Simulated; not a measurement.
# In_Ga (−1) in a 72-atom cell of GaN (P6_3mc)

Aim: the structure, spin and electronic states of In_Ga in GaN (P6_3mc) with charge −1. The model is a cell of 72 host atoms with 1 Ga taken out and 1 In put in.

Method: plane-wave PAW DFT, r2SCAN; relaxation and single points of a defect supercell at fixed charge in a uniform background.

**1. Starting point**

The cell holds 72 atoms: 35 Ga, 36 N and 1 In. Its edges and angles: a = 9.550 Å, b = 9.550 Å, c = 10.368 Å, α = 90.0°, β = 90.0°, γ = 120.0°. It derives from GaN (space group P6_3mc). Nearest the centre at fractional (0.444, 0.556, 0.500): In34 at 0.00 Å, N11 at 1.95 Å, N43 at 1.95 Å, N35 at 1.95 Å, N40 at 1.95 Å, Ga9 at 3.18 Å, Ga13 at 3.18 Å, Ga41 at 3.18 Å. The cell carries charge −1.

Structure file:

```xyz
72
Lattice="9.5498 0.0000 0.0000 -4.7749 8.2704 0.0000 0.0000 0.0000 10.3677" Properties=species:S:1:pos:R:3 pbc="T T T"
Ga    1.5916    0.9189    2.5873
Ga    0.0000    1.8379    5.1792
N     1.5916    0.9189    4.5405
N     0.0000    1.8379    1.9486
Ga    1.5916    0.9189    7.7711
Ga    0.0000    1.8379   10.3630
N     1.5916    0.9189    9.7243
N     0.0000    1.8379    7.1324
Ga    0.0000    3.6757    2.5873
Ga   -1.5916    4.5947    5.1792
N     0.0000    3.6757    4.5405
N    -1.5916    4.5947    1.9486
Ga    0.0000    3.6757    7.7711
Ga   -1.5916    4.5947   10.3630
N     0.0000    3.6757    9.7243
N    -1.5916    4.5947    7.1324
Ga   -1.5916    6.4325    2.5873
Ga   -3.1833    7.3515    5.1792
N    -1.5916    6.4325    4.5405
N    -3.1833    7.3515    1.9486
Ga   -1.5916    6.4325    7.7711
Ga   -3.1833    7.3515   10.3630
N    -1.5916    6.4325    9.7243
N    -3.1833    7.3515    7.1324
Ga    4.7749    0.9189    2.5873
Ga    3.1833    1.8379    5.1792
N     4.7749    0.9189    4.5405
N     3.1833    1.8379    1.9486
Ga    4.7749    0.9189    7.7711
Ga    3.1833    1.8379   10.3630
N     4.7749    0.9189    9.7243
N     3.1833    1.8379    7.1324
Ga    3.1833    3.6757    2.5873
In    1.5916    4.5947    5.1792
N     3.1833    3.6757    4.5405
N     1.5916    4.5947    1.9486
Ga    3.1833    3.6757    7.7711
Ga    1.5916    4.5947   10.3630
N     3.1833    3.6757    9.7243
N     1.5916    4.5947    7.1324
Ga    1.5916    6.4325    2.5873
Ga    0.0000    7.3515    5.1792
N     1.5916    6.4325    4.5405
N     0.0000    7.3515    1.9486
Ga    1.5916    6.4325    7.7711
Ga    0.0000    7.3515   10.3630
N     1.5916    6.4325    9.7243
N     0.0000    7.3515    7.1324
Ga    7.9582    0.9189    2.5873
Ga    6.3665    1.8379    5.1792
N     7.9582    0.9189    4.5405
N     6.3665    1.8379    1.9486
Ga    7.9582    0.9189    7.7711
Ga    6.3665    1.8379   10.3630
N     7.9582    0.9189    9.7243
N     6.3665    1.8379    7.1324
Ga    6.3665    3.6757    2.5873
Ga    4.7749    4.5947    5.1792
N     6.3665    3.6757    4.5405
N     4.7749    4.5947    1.9486
Ga    6.3665    3.6757    7.7711
Ga    4.7749    4.5947   10.3630
N     6.3665    3.6757    9.7243
N     4.7749    4.5947    7.1324
Ga    4.7749    6.4325    2.5873
Ga    3.1833    7.3515    5.1792
N     4.7749    6.4325    4.5405
N     3.1833    7.3515    1.9486
Ga    4.7749    6.4325    7.7711
Ga    3.1833    7.3515   10.3630
N     4.7749    6.4325    9.7243
N     3.1833    7.3515    7.1324
```

The host's dielectric constants go in as inputs: (5.83, 5.83, 6.02) for the electrons alone, (10.10, 10.10, 11.19) with the ions, computed on the host (DFPT, PBEsol, on the r2SCAN cell), and a cell off the functional's own equilibrium shifts the ionic part.

The cell's shortest repeat is 9.5 Å.

The run is spin-polarised, with the moment locked to 1 μB.

**2. Relaxing the atoms, r2SCAN**

Random displacements of about 0.05 Å break the site symmetry at the start, so that the relaxation can reach a distorted minimum if there is one. Forces are taken at one point at (¼, ¼, ¼). The cell holds 1 electron more than the neutral one, with a uniform background that keeps it neutral on the whole. The electron count is odd, so at least one spin is unpaired; this run locks the moment at 1 μB.

The input, qm1_M1.relax/input.yaml:

```yaml
crystal:
  lattice:
    - [3.18327254, 0.0, 0.0]
    - [-1.59163627, 2.75679489, 0.0]
    - [0.0, 0.0, 5.18383161]
  atoms:
    - { symbol: Ga, position: [0.66666667, 0.33333333, 0.49910624] }
    - { symbol: Ga, position: [0.33333333, 0.66666667, 0.99910624] }
    - { symbol: "N", position: [0.66666667, 0.33333333, 0.87589376] }
    - { symbol: "N", position: [0.33333333, 0.66666667, 0.37589376] }
  supercell: [3, 3, 2]
  defects: [{ substitution: { at: 33, symbol: In } }]
total_charge: -1
basis:
  ecutwfc: 500
  xc_grid: 2
hamiltonian:
  xc: r2scan
  pseudopotentials: { kind: paw, paw: { folder: soft_1 } }
kpoints:
  mp_grid: { grid: [1, 1, 1], shift: [0.25, 0.25, 0.25] }
magnetization:
  spin_polarized: true
  initial_magnetization: 1
  spin_locking: { lock_magnetization: hard }
scf:
  occupations: { method: fixed }
  max_iter: 60
output:
  forces: true
  charged_corrections: { epsilon: [5.83, 5.83, 6.02], static_epsilon: [10.1, 10.1, 11.19] }
relax:
  f_tol: 0.02
  max_steps: 80
  random_displacement: { amplitude: 0.05, seed: 98 }
checkpoint:
  write: "../qm1_M1.relax.run"
  compress: false
  write_wavefunctions: true
  write_every: 100000
```

The run is started by

```
$ dft run input.yaml --threads 8 --pin off --max-ram 15073MiB --backend cpu --events-out ev --progress --plain --runs-dir out
```

Numbers of over 12 decimals in the logs are rounded to 6 here.

Log:

```text
[... repeated set-up lines and file paths are left out, and long positions are rounded to six places ...]
Warning: This run holds its total moment fixed (magnetization.spin_locking.lock_magnetization: hard) and mixes its density by anderson or broyden (scf.mixing.algorithm, typed or taken by auto). [...]
Engine: dft, aarch64-unknown-linux-gnu
Pseudopotentials: kind: paw
Pseudopotential: Ga, paw, valence charge 13, recommended cutoff 500 eV (meta_gga), soft_1/Ga.paw
Pseudopotential: N, paw, valence charge 5, recommended cutoff 500 eV (meta_gga), soft_1/N.paw
Pseudopotential: In, paw, valence charge 13, recommended cutoff 500 eV (meta_gga), soft_1/In.paw
Functional definition: r2SCAN
  parameter k0 = 0.174
  parameter k1 = 0.065
  parameter a1 = 4.9479
  exchange = r2scan_x(k0 = k0, k1 = k1, a1 = a1)
  correlation = r2scan_c
Crystal: 72 atoms, lattice volume = 818.845 Å³
Basis set: ecut = 500 eV, 20899 PW (Γ), exchange–correlation on 144×144×160 points (8 copies of the dense FFT grid, shifted against one another)
Bands: 397, of which v1, the nominal top of the filled ones, is band 325 counted from 1 (324 counted from 0)
Symmetry: 1 space group operations
k-points: 1
Non-local potential: Ga, projectors of the file, l = 0: 2, l = 1: 2, l = 2: 3, l = 3: 1
Non-local potential: N, projectors of the file, l = 0: 2, l = 1: 2, l = 2: 1
Non-local potential: In, projectors of the file, l = 0: 2, l = 1: 2, l = 2: 2, l = 3: 1
PAW form: soft (Blöchl's): semilocal exchange-correlation on the pseudo side does not see the compensation charge
PAW frozen core: Ga, regenerated for the run's functional (the file was generated under x = pbe(κ = 0.804, μ = 0.219515), c = pbe(β = 0.066725))
PAW frozen core: N, regenerated for the run's functional (the file was generated under x = pbe(κ = 0.804, μ = 0.219515), c = pbe(β = 0.066725))
PAW frozen core: In, regenerated for the run's functional (the file was generated under x = pbe(κ = 0.804, μ = 0.219515), c = pbe(β = 0.066725))
PAW one-centre angular grid: Ga, 590 points (default); XC on 160 Gauss nodes
PAW one-centre angular grid: N, 302 points (default); XC on 160 Gauss nodes
PAW one-centre angular grid: In, 590 points (default); XC on 160 Gauss nodes
Initial density: superposition of atomic densities (chi_scale 0.1, normalization cell, long waves kept (reshape's long-wave potential 0.06 eV rms))
Starting moments: Σ|m| = 1 μB on 72 of 72 sites
Initial wavefunctions: pseudopotential atomic-orbital guess
Functional: x = r2scan, c = r2scan; τ floored in thin density (d = 2e-4 eV/Å³)
SCF iter   1: F=—  HF=-152170.931830 eV  |F-HF|=—  |Δ(HF+E_count)|=         —  Δρ=5.63e-2 (↑5.48e-2 ↓5.63e-2)  dr2=8.64e1  dr2_τ=2.67e0  dr2_m=2.00e-2  M=1.000 μB ∫|m|=1.034 μB  β_m=1.20  ethr=3.10e-3  ⟨swp⟩=4.0  Hψ=2104  notcnv=0  defer=134
preconditioner: auto → Resta (q_TF=auto, 2.625 Å⁻¹)  ε∞=4.5  [insulator: Δε(μ)=0.777 eV  Ē_g=17.786 eV  n_scr=236 (ndim 8)  ℏωp=33.1 eV  f_vac=0.000  ε∞_Penn≈4.5]
spin=Collinear: Resta preconditioning applied to the charge; magnetization (m = ρ↑ − ρ↓) channel mixes plain (no charge-response kernel on spin).
SCF iter   2: F=—  HF=-152157.274313 eV  |F-HF|=—  |Δ(HF+E_count)|=    1.37e1  Δρ=3.54e-2 (↑3.54e-2 ↓3.50e-2)  dr2=3.04e1  dr2_τ=1.29e-1  dr2_m=6.35e-4  M=1.000 μB ∫|m|=1.092 μB  β_m=1.20  ethr=3.10e-3  ⟨swp⟩=2.0  Hψ=1521  notcnv=0  defer=130  κ⁻¹=1.0e0(r=1)
SCF iter   3: F=—  HF=-152155.264288 eV  |F-HF|=—  |Δ(HF+E_count)|=    2.01e0  Δρ=1.67e-2 (↑1.64e-2 ↓1.67e-2)  dr2=4.83e0  dr2_τ=2.93e-2  dr2_m=8.50e-4  M=1.000 μB ∫|m|=1.120 μB  β_m=1.20  ethr=3.10e-3  ⟨swp⟩=2.0  Hψ=1318  notcnv=0  defer=132  κ⁻¹=7.7e-2(r=2)
SCF iter   4: F=—  HF=-152155.403199 eV  |F-HF|=—  |Δ(HF+E_count)|=   1.39e-1  Δρ=9.49e-3 (↑9.49e-3 ↓9.33e-3)  dr2=1.57e0  dr2_τ=1.54e-2  dr2_m=2.00e-4  M=1.000 μB ∫|m|=1.111 μB  β_m=1.20  ethr=7.45e-4  ⟨swp⟩=2.0  Hψ=770  notcnv=0  defer=141  κ⁻¹=9.7e-3(r=3)
SCF iter   5: F=—  HF=-152155.346375 eV  |F-HF|=—  |Δ(HF+E_count)|=   5.68e-2  Δρ=2.20e-3 (↑2.20e-3 ↓1.92e-3)  dr2=6.74e-2  dr2_τ=5.66e-4  dr2_m=3.60e-4  M=1.000 μB ∫|m|=1.105 μB  β_m=1.20  ethr=2.42e-4  ⟨swp⟩=3.0  Hψ=1312  notcnv=0  defer=140  κ⁻¹=1.5e-4(r=4)
SCF iter   6: F=—  HF=-152155.387023 eV  |F-HF|=—  |Δ(HF+E_count)|=   4.06e-2  Δρ=1.51e-3 (↑1.22e-3 ↓1.51e-3)  dr2=2.72e-2  dr2_τ=1.76e-4  dr2_m=3.03e-4  M=1.000 μB ∫|m|=1.120 μB  β_m=1.20  ethr=1.04e-5  ⟨swp⟩=3.0  Hψ=1380  notcnv=0  defer=141  κ⁻¹=1.4e-4(r=5)
SCF iter   7: F=—  HF=-152155.407441 eV  |F-HF|=—  |Δ(HF+E_count)|=   2.04e-2  Δρ=3.57e-4 (↑3.28e-4 ↓3.57e-4)  dr2=2.48e-3  dr2_τ=1.58e-5  dr2_m=9.59e-6  M=1.000 μB ∫|m|=1.119 μB  β_m=1.20  ethr=4.20e-6  ⟨swp⟩=2.0  Hψ=1313  notcnv=0  defer=141  κ⁻¹=1.2e-5(r=6)
SCF iter   8: F=—  HF=-152155.407471 eV  |F-HF|=—  |Δ(HF+E_count)|=   3.00e-5  Δρ=1.54e-4 (↑1.48e-4 ↓1.54e-4)  dr2=3.60e-4  dr2_τ=9.00e-6  dr2_m=2.75e-6  M=1.000 μB ∫|m|=1.111 μB  β_m=1.20  ethr=3.83e-7  ⟨swp⟩=2.0  Hψ=1305  notcnv=0  defer=135  κ⁻¹=7.2e-6(r=7)
SCF iter   9: F=—  HF=-152155.407689 eV  |F-HF|=—  |Δ(HF+E_count)|=   2.18e-4  Δρ=9.77e-5 (↑9.13e-5 ↓9.77e-5)  dr2=1.16e-4  dr2_τ=1.40e-6  dr2_m=8.10e-7  M=1.000 μB ∫|m|=1.112 μB  β_m=1.20  ethr=5.55e-8  ⟨swp⟩=2.5  Hψ=1337  notcnv=0  defer=139  κ⁻¹=1.4e-6(r=8)
SCF iter  10: F=—  HF=-152155.407996 eV  |F-HF|=—  |Δ(HF+E_count)|=   3.07e-4  Δρ=4.47e-5 (↑4.47e-5 ↓3.89e-5)  dr2=2.11e-5  dr2_τ=2.80e-7  dr2_m=1.19e-7  M=1.000 μB ∫|m|=1.113 μB  β_m=1.20  ethr=1.79e-8  ⟨swp⟩=2.0  Hψ=1309  notcnv=0  defer=141  κ⁻¹=4.2e-7(r=8)
SCF iter  11: F=—  HF=-152155.408058 eV  |F-HF|=—  |Δ(HF+E_count)|=   6.21e-5  Δρ=2.55e-5 (↑2.44e-5 ↓2.55e-5)  dr2=8.73e-6  dr2_τ=7.02e-8  dr2_m=9.11e-9  M=1.000 μB ∫|m|=1.113 μB  β_m=1.20  ethr=1.54e-9  ⟨swp⟩=3.0  Hψ=2100  notcnv=0  κ⁻¹=4.4e-7(r=8)
SCF iter  12: F=-152155.408075 eV  HF=-152155.408075 eV  |F-HF|=1.95e-7  |Δ(HF+E_count)|=   1.67e-5  Δρ=6.51e-6 (↑5.87e-6 ↓6.51e-6)  dr2=7.88e-7  dr2_τ=5.51e-9  dr2_m=3.72e-8  M=1.000 μB ∫|m|=1.113 μB  ethr=1.34e-9  ⟨swp⟩=3.0  Hψ=2100  notcnv=0
SCF 1 converged in 12 iterations: F = -152155.408075 eV  dr2 = 7.88e-7
  greatest PAW one-centre occupation: 0.994 electrons in one spin orbital (limit 2), on the Ga atom at site 13 (counted from 0), in its partial waves of l = 2
relax step   1: F+E_penalty+E_count = -152155.40807484 eV  Δ(F+E_penalty+E_count) = +0.000e0 eV  max|allowed force component| = 5.290e0 eV/Å  Δτ_max = 0.0000 Å  (12 SCF iters, dr2 threshold 1.00e-5 eV, accepted)
[... the SCF cycles and remarks between the steps are left out from here to the last step ...]
[...]
relax step   5: F+E_penalty+E_count = -152158.31697897 eV  Δ(F+E_penalty+E_count) = -3.695e-4 eV  max|allowed force component| = 2.063e-2 eV/Å  Δτ_max = 0.0054 Å  (8 SCF iters, accepted)
SCF iter   1: F=—  HF=-152158.316448 eV  |F-HF|=—  |Δ(HF+E_count)|=         —  Δρ=7.76e-5 (↑7.43e-5 ↓7.76e-5)  dr2=9.01e-5  dr2_τ=1.43e-4  dr2_m=2.88e-7  M=1.000 μB ∫|m|=1.112 μB  β_m=1.20  ethr=2.01e-7  ⟨swp⟩=4.5  Hψ=1802  notcnv=0  defer=141
SCF iter   2: F=—  HF=-152158.317109 eV  |F-HF|=—  |Δ(HF+E_count)|=   6.62e-4  Δρ=5.43e-5 (↑5.43e-5 ↓5.38e-5)  dr2=4.33e-5  dr2_τ=2.00e-7  dr2_m=5.62e-9  M=1.000 μB ∫|m|=1.112 μB  β_m=1.20  ethr=1.39e-8  ⟨swp⟩=2.0  Hψ=1517  notcnv=0  defer=134  κ⁻¹=1.0e0(r=1)
SCF iter   3: F=—  HF=-152158.317107 eV  |F-HF|=—  |Δ(HF+E_count)|=   1.98e-6  Δρ=3.23e-5 (↑3.18e-5 ↓3.23e-5)  dr2=1.64e-5  dr2_τ=1.04e-7  dr2_m=1.77e-9  M=1.000 μB ∫|m|=1.112 μB  β_m=1.20  ethr=6.67e-9  ⟨swp⟩=2.0  Hψ=803  notcnv=0  defer=134  κ⁻¹=4.3e-2(r=2)
SCF iter   4: F=—  HF=-152158.317109 eV  |F-HF|=—  |Δ(HF+E_count)|=   1.24e-6  Δρ=7.18e-6 (↑7.12e-6 ↓7.18e-6)  dr2=1.51e-6  dr2_τ=8.70e-9  dr2_m=1.43e-9  M=1.000 μB ∫|m|=1.112 μB  β_m=1.20  ethr=2.52e-9  ⟨swp⟩=2.0  Hψ=1299  notcnv=0  defer=134  κ⁻¹=1.4e-3(r=3)
SCF iter   5: F=—  HF=-152158.317109 eV  |F-HF|=—  |Δ(HF+E_count)|=   2.64e-7  Δρ=4.30e-6 (↑4.30e-6 ↓4.05e-6)  dr2=4.69e-7  dr2_τ=2.24e-9  dr2_m=1.28e-9  M=1.000 μB ∫|m|=1.112 μB  β_m=1.20  ethr=2.33e-10  ⟨swp⟩=2.0  Hψ=941  notcnv=0  defer=134  κ⁻¹=6.3e-4(r=4)
SCF iter   6: F=-152158.317109 eV  HF=-152158.317109 eV  |F-HF|=2.42e-9  |Δ(HF+E_count)|=   3.59e-8  Δρ=1.81e-6 (↑1.57e-6 ↓1.81e-6)  dr2=6.81e-8  dr2_τ=4.84e-10  dr2_m=5.65e-10  M=1.000 μB ∫|m|=1.112 μB  ethr=1.54e-11  ⟨swp⟩=2.0  Hψ=2426  notcnv=0
SCF 6 converged in 6 iterations: F = -152158.317109 eV  dr2 = 6.81e-8
relax step   6: F+E_penalty+E_count = -152158.31710880 eV  Δ(F+E_penalty+E_count) = -1.298e-4 eV  max|allowed force component| = 2.341e-3 eV/Å  Δτ_max = 0.0029 Å  (6 SCF iters, accepted)
NSCF: frozen V_eff on 1 k-points
the band table was solved once a step of the walk had ended and its energy, with any forces and stress, was formed, with the checks that follow a solve (3054 applications of the Hamiltonian). They found nothing against the state; [...]
iter 1 solved again at ethr=1.05e-11 eV; its pass at ethr=3.10e-3 eV (dr2=6.81e-8 eV) is discarded
SCF iter   1: F=—  HF=-152158.317109 eV  |F-HF|=—  |Δ(HF+E_count)|=         —  Δρ=1.81e-6 (↑1.57e-6 ↓1.81e-6)  dr2=6.81e-8  dr2_τ=4.84e-10  dr2_m=5.65e-10  M=1.000 μB ∫|m|=1.112 μB  β_m=1.20  ethr=1.05e-11  ⟨swp⟩=1.0  Hψ=2206  notcnv=0
SCF iter   2: F=-152158.317109 eV  HF=-152158.317109 eV  |F-HF|=5.65e-9  |Δ(HF+E_count)|=   2.88e-9  Δρ=1.20e-6 (↑1.20e-6 ↓1.16e-6)  dr2=3.45e-8  dr2_τ=1.98e-10  dr2_m=2.46e-11  M=1.000 μB ∫|m|=1.112 μB  ethr=1.05e-11  ⟨swp⟩=2.5  Hψ=1452  notcnv=0
SCF 7 converged in 2 iterations: F = -152158.317109 eV  dr2 = 3.45e-8
NSCF: frozen V_eff on 1 k-points
the band table was solved once a step of the walk had ended and its energy, with any forces and stress, was formed, with the checks that follow a solve (2247 applications of the Hamiltonian). They found nothing against the state; [...]
SCF converged after 2 iterations
Stability not checked: this state was not tested for a lower state beside it, because the mixer in use, unlike msr1, does not test its closes by its own steps (another_mixer; see scf.mixing.algorithm and scf.lower_state_search)
Magnetization: 1.0000 μB (325.0000 up, 324.0000 down)
Absolute magnetization: 1.0768 μB (∫|ρ↑−ρ↓|, with the PAW one-centre terms)
Spin contamination: 0.0004 ħ² per cell (⟨S²⟩ above its minimum at these occupations)
Per-site moments (μB) at R_I (Å): [(0.0016108, 0.801259), (0.00166909, 0.790080), (0.016676, 0.802291), [... 69 left out ...]
Free energy (F): -152158.317109 eV
Harris-Foulkes:  -152158.317109 eV  (|F-HF|=5.65e-9)
Internal energy: -152158.317109 eV  (E = F + TS)
E sigma→0 (E₀):  -152158.317109 eV
Fermi energy:    13.344300 (↑ 13.344300, ↓ 9.333902) eV
--- Per-component energies (eV) ---
  E_band       = -445.057553
  E_kinetic    = 8796.073550
  E_local      = -50571.976922  (includes V_loc(G=0)·N_el)
  E_nonlocal   = -1490.649332
  E_hartree    = 31887.523702
  E_xc         = -4262.595116
  E_vxc        = -5103.141529  (∫ρ·V_xc dr)
  E_paw        = -79315.222315  (= ΣΔE_a)
  E_vpaw       = -16130.147970  (= ΣTr[D̂ρ^β])
  E_aug_tail   = 0.000719  (compensation charges beyond the density's cutoff)
  E_vtau       = 279.736498  (kinetic-family band-sum trace: ∫τ·v_τ [+ j·A + Jᵃ·Aᵃ] dr)
  E_ewald      = -57178.515325
  E_core_change = -22.956070  (= ΣΔE_core)
  E_smearing   = -0.000000  (= −TS)
  E_closure    = -0.000000  (closes the sum)
  E_deformation_potential = -18.232579  (in the stress; not in F)
  Σ components = -152158.317109   (vs F -152158.317109, Δ=0.00e0)
--- Forces (eV/Å), atoms counted from 1 ---
  atom   1  Ga     0.00005630     0.00011473    -0.00059709
  atom   2  Ga     0.00044702     0.00065042    -0.00019168
  [... 6 atoms left out ...]
  atom   9  Ga     0.00089314     0.00081990     0.00077367
  [... 1 atom left out ...]
  atom  11  N      0.00046002    -0.00073766    -0.00040595
  [... 1 atom left out ...]
  atom  13  Ga    -0.00022471    -0.00031360     0.00068518
  [... 19 atoms left out ...]
  atom  33  Ga    -0.00014066    -0.00025901     0.00073846
  atom  34  In    -0.00050969    -0.00034277    -0.00077116
  atom  35  N     -0.00034600     0.00038066     0.00053948
  [... 4 atoms left out ...]
  atom  40  N      0.00024340     0.00030565     0.00127038
  atom  41  Ga     0.00007425    -0.00150734     0.00148570
  [... 1 atom left out ...]
  atom  43  N      0.00087476     0.00059220    -0.00096342
  [... 1 atom left out ...]
  atom  45  Ga    -0.00005727     0.00014231     0.00061312
  [... 27 atoms left out ...]
  max |Σ_I F_I| component: 2.41e-3 eV/Å
--- Charged-cell corrections in eV (Makov–Payne, q = -1.000 e, ε = [10.100, 10.100, 11.190]) ---
  F (periodic)     = -152158.317109  (uncorrected; the corrections below are reported, never added to it)
  E_corr1          = +0.209877  (monopole, q²α_M/2ε̄L, of the cell on which ε is isotropic)
  F Makov-Payne    = -152158.107232  (F + E_corr1; no measured alignment; for a localised charge, not one spread in a band: unchecked)
  no potential alignment in this run, which stands beside a crystal: run the host's input off dft write-host-input, and read the two finished runs by dft place-levels (neither reads a slab, a wire or a sheet, whose cell leaves a vacuum)
--- Band table (eV) ---
  k-point 0 ↑: bands = ["-7.0274", "-6.8235", "-6.8017", "-6.7359", [... 389 left out ...] "18.7301", "18.7836", "19.0103", "19.0373"]
  k-point 0 ↓: bands = ["-7.0041", "-6.8012", "-6.7785", "-6.7130", [... 389 left out ...] "18.7720", "18.8250", "19.0400", "19.0781"]
--- Relaxed structure (6 steps of the walk, 6 accepted, 0 SCFs on fresh bases) ---
  F+E_penalty+E_count = -152158.31710880 eV   max|allowed force component| = 2.341e-3 eV/Å
  atoms:
    - { symbol: Ga, position: [0.222132, 0.110744, 0.248828] }
    - { symbol: Ga, position: [0.108305, 0.219903, 0.498929] }
    [... 6 atoms left out ...]
    - { symbol: Ga, position: [0.219125, 0.442677, 0.245701] }
    [... 1 atom left out ...]
    - { symbol: N, position: [0.204143, 0.435093, 0.431507] }
    [... 1 atom left out ...]
    - { symbol: Ga, position: [0.219944, 0.443232, 0.752822] }
    [... 19 atoms left out ...]
    - { symbol: Ga, position: [0.557053, 0.442823, 0.245731] }
    - { symbol: In, position: [0.443949, 0.555903, 0.499024] }
    - { symbol: N, position: [0.563955, 0.435952, 0.431580] }
    [... 4 atoms left out ...]
    - { symbol: N, position: [0.444268, 0.555534, 0.703373] }
    - { symbol: Ga, position: [0.557190, 0.780757, 0.245682] }
    [... 1 atom left out ...]
    - { symbol: N, position: [0.564788, 0.795787, 0.431458] }
    [... 1 atom left out ...]
    - { symbol: Ga, position: [0.556600, 0.779917, 0.752817] }
    [... 27 atoms left out ...]
```

The job ended after 4.3 min (8 threads of Arm Neoverse V1, shared host; peak memory 5 GiB; 33 min of CPU time).

The steps of the relaxation:

| step | energy less that of the first step (eV) | largest force component (eV/Å) |
| --- | --- | --- |
| 1 | 0.0000 | 5.2904 |
| 2 | -2.4086 | 1.2555 |
| 3 | -2.9034 | 0.1057 |
| 4 | -2.9085 | 0.0339 |
| 5 | -2.9089 | 0.0206 |
| 6 | -2.9090 | 0.0023 |

The atoms that moved most (Å, from the sites as typed, ahead of the random displacement, the mean shift of all atoms taken out):

| atom | dx | dy | dz | length |
| --- | --- | --- | --- | --- |
| N40 | -0.001 | 0.000 | 0.167 | 0.167 |
| N43 | 0.003 | 0.149 | -0.060 | 0.161 |
| N11 | -0.127 | -0.077 | -0.060 | 0.160 |
| N35 | 0.122 | -0.070 | -0.059 | 0.152 |
| Ga13 | -0.015 | -0.010 | 0.041 | 0.045 |
| Ga45 | 0.001 | 0.018 | 0.041 | 0.045 |
| Ga37 | 0.016 | -0.010 | 0.040 | 0.044 |
| Ga33 | 0.023 | -0.013 | -0.032 | 0.042 |

The largest force component ends at 0.0023 eV/Å, within the tolerance of 0.02 eV/Å. The energy fell by 2.91 eV, counted from the randomly displaced start.

Neighbours of In34 at the end:

| atom | distance (Å) |
| --- | --- |
| N11 | 2.103 |
| N43 | 2.104 |
| N35 | 2.104 |
| N40 | 2.119 |
| Ga10 | 3.201 |
| Ga42 | 3.202 |
| Ga2 | 3.207 |
| Ga66 | 3.207 |
| Ga26 | 3.210 |
| Ga58 | 3.210 |
| N36 | 3.217 |
| Ga9 | 3.218 |
| Ga45 | 3.218 |
| Ga13 | 3.218 |
| Ga41 | 3.218 |
| Ga37 | 3.223 |

[end of part 1 of 2]

[Logs are printed without paths, hosts, clocks, repeated set-up lines and the standing remarks that a program may print on its own settings, such as how far it seeks lower states.]

[Hosts, paths, dates, database ids (printed as entryN), source tags and the programs' standing remarks are cut or masked in the printed files.]

[A defect's name tells the site on which it was built; relaxed atoms can leave that site.]

[For some hosts the program warned that the k-mesh of the response run may be too coarse for force constants and the static dielectric constant; such warnings are not shown here.]
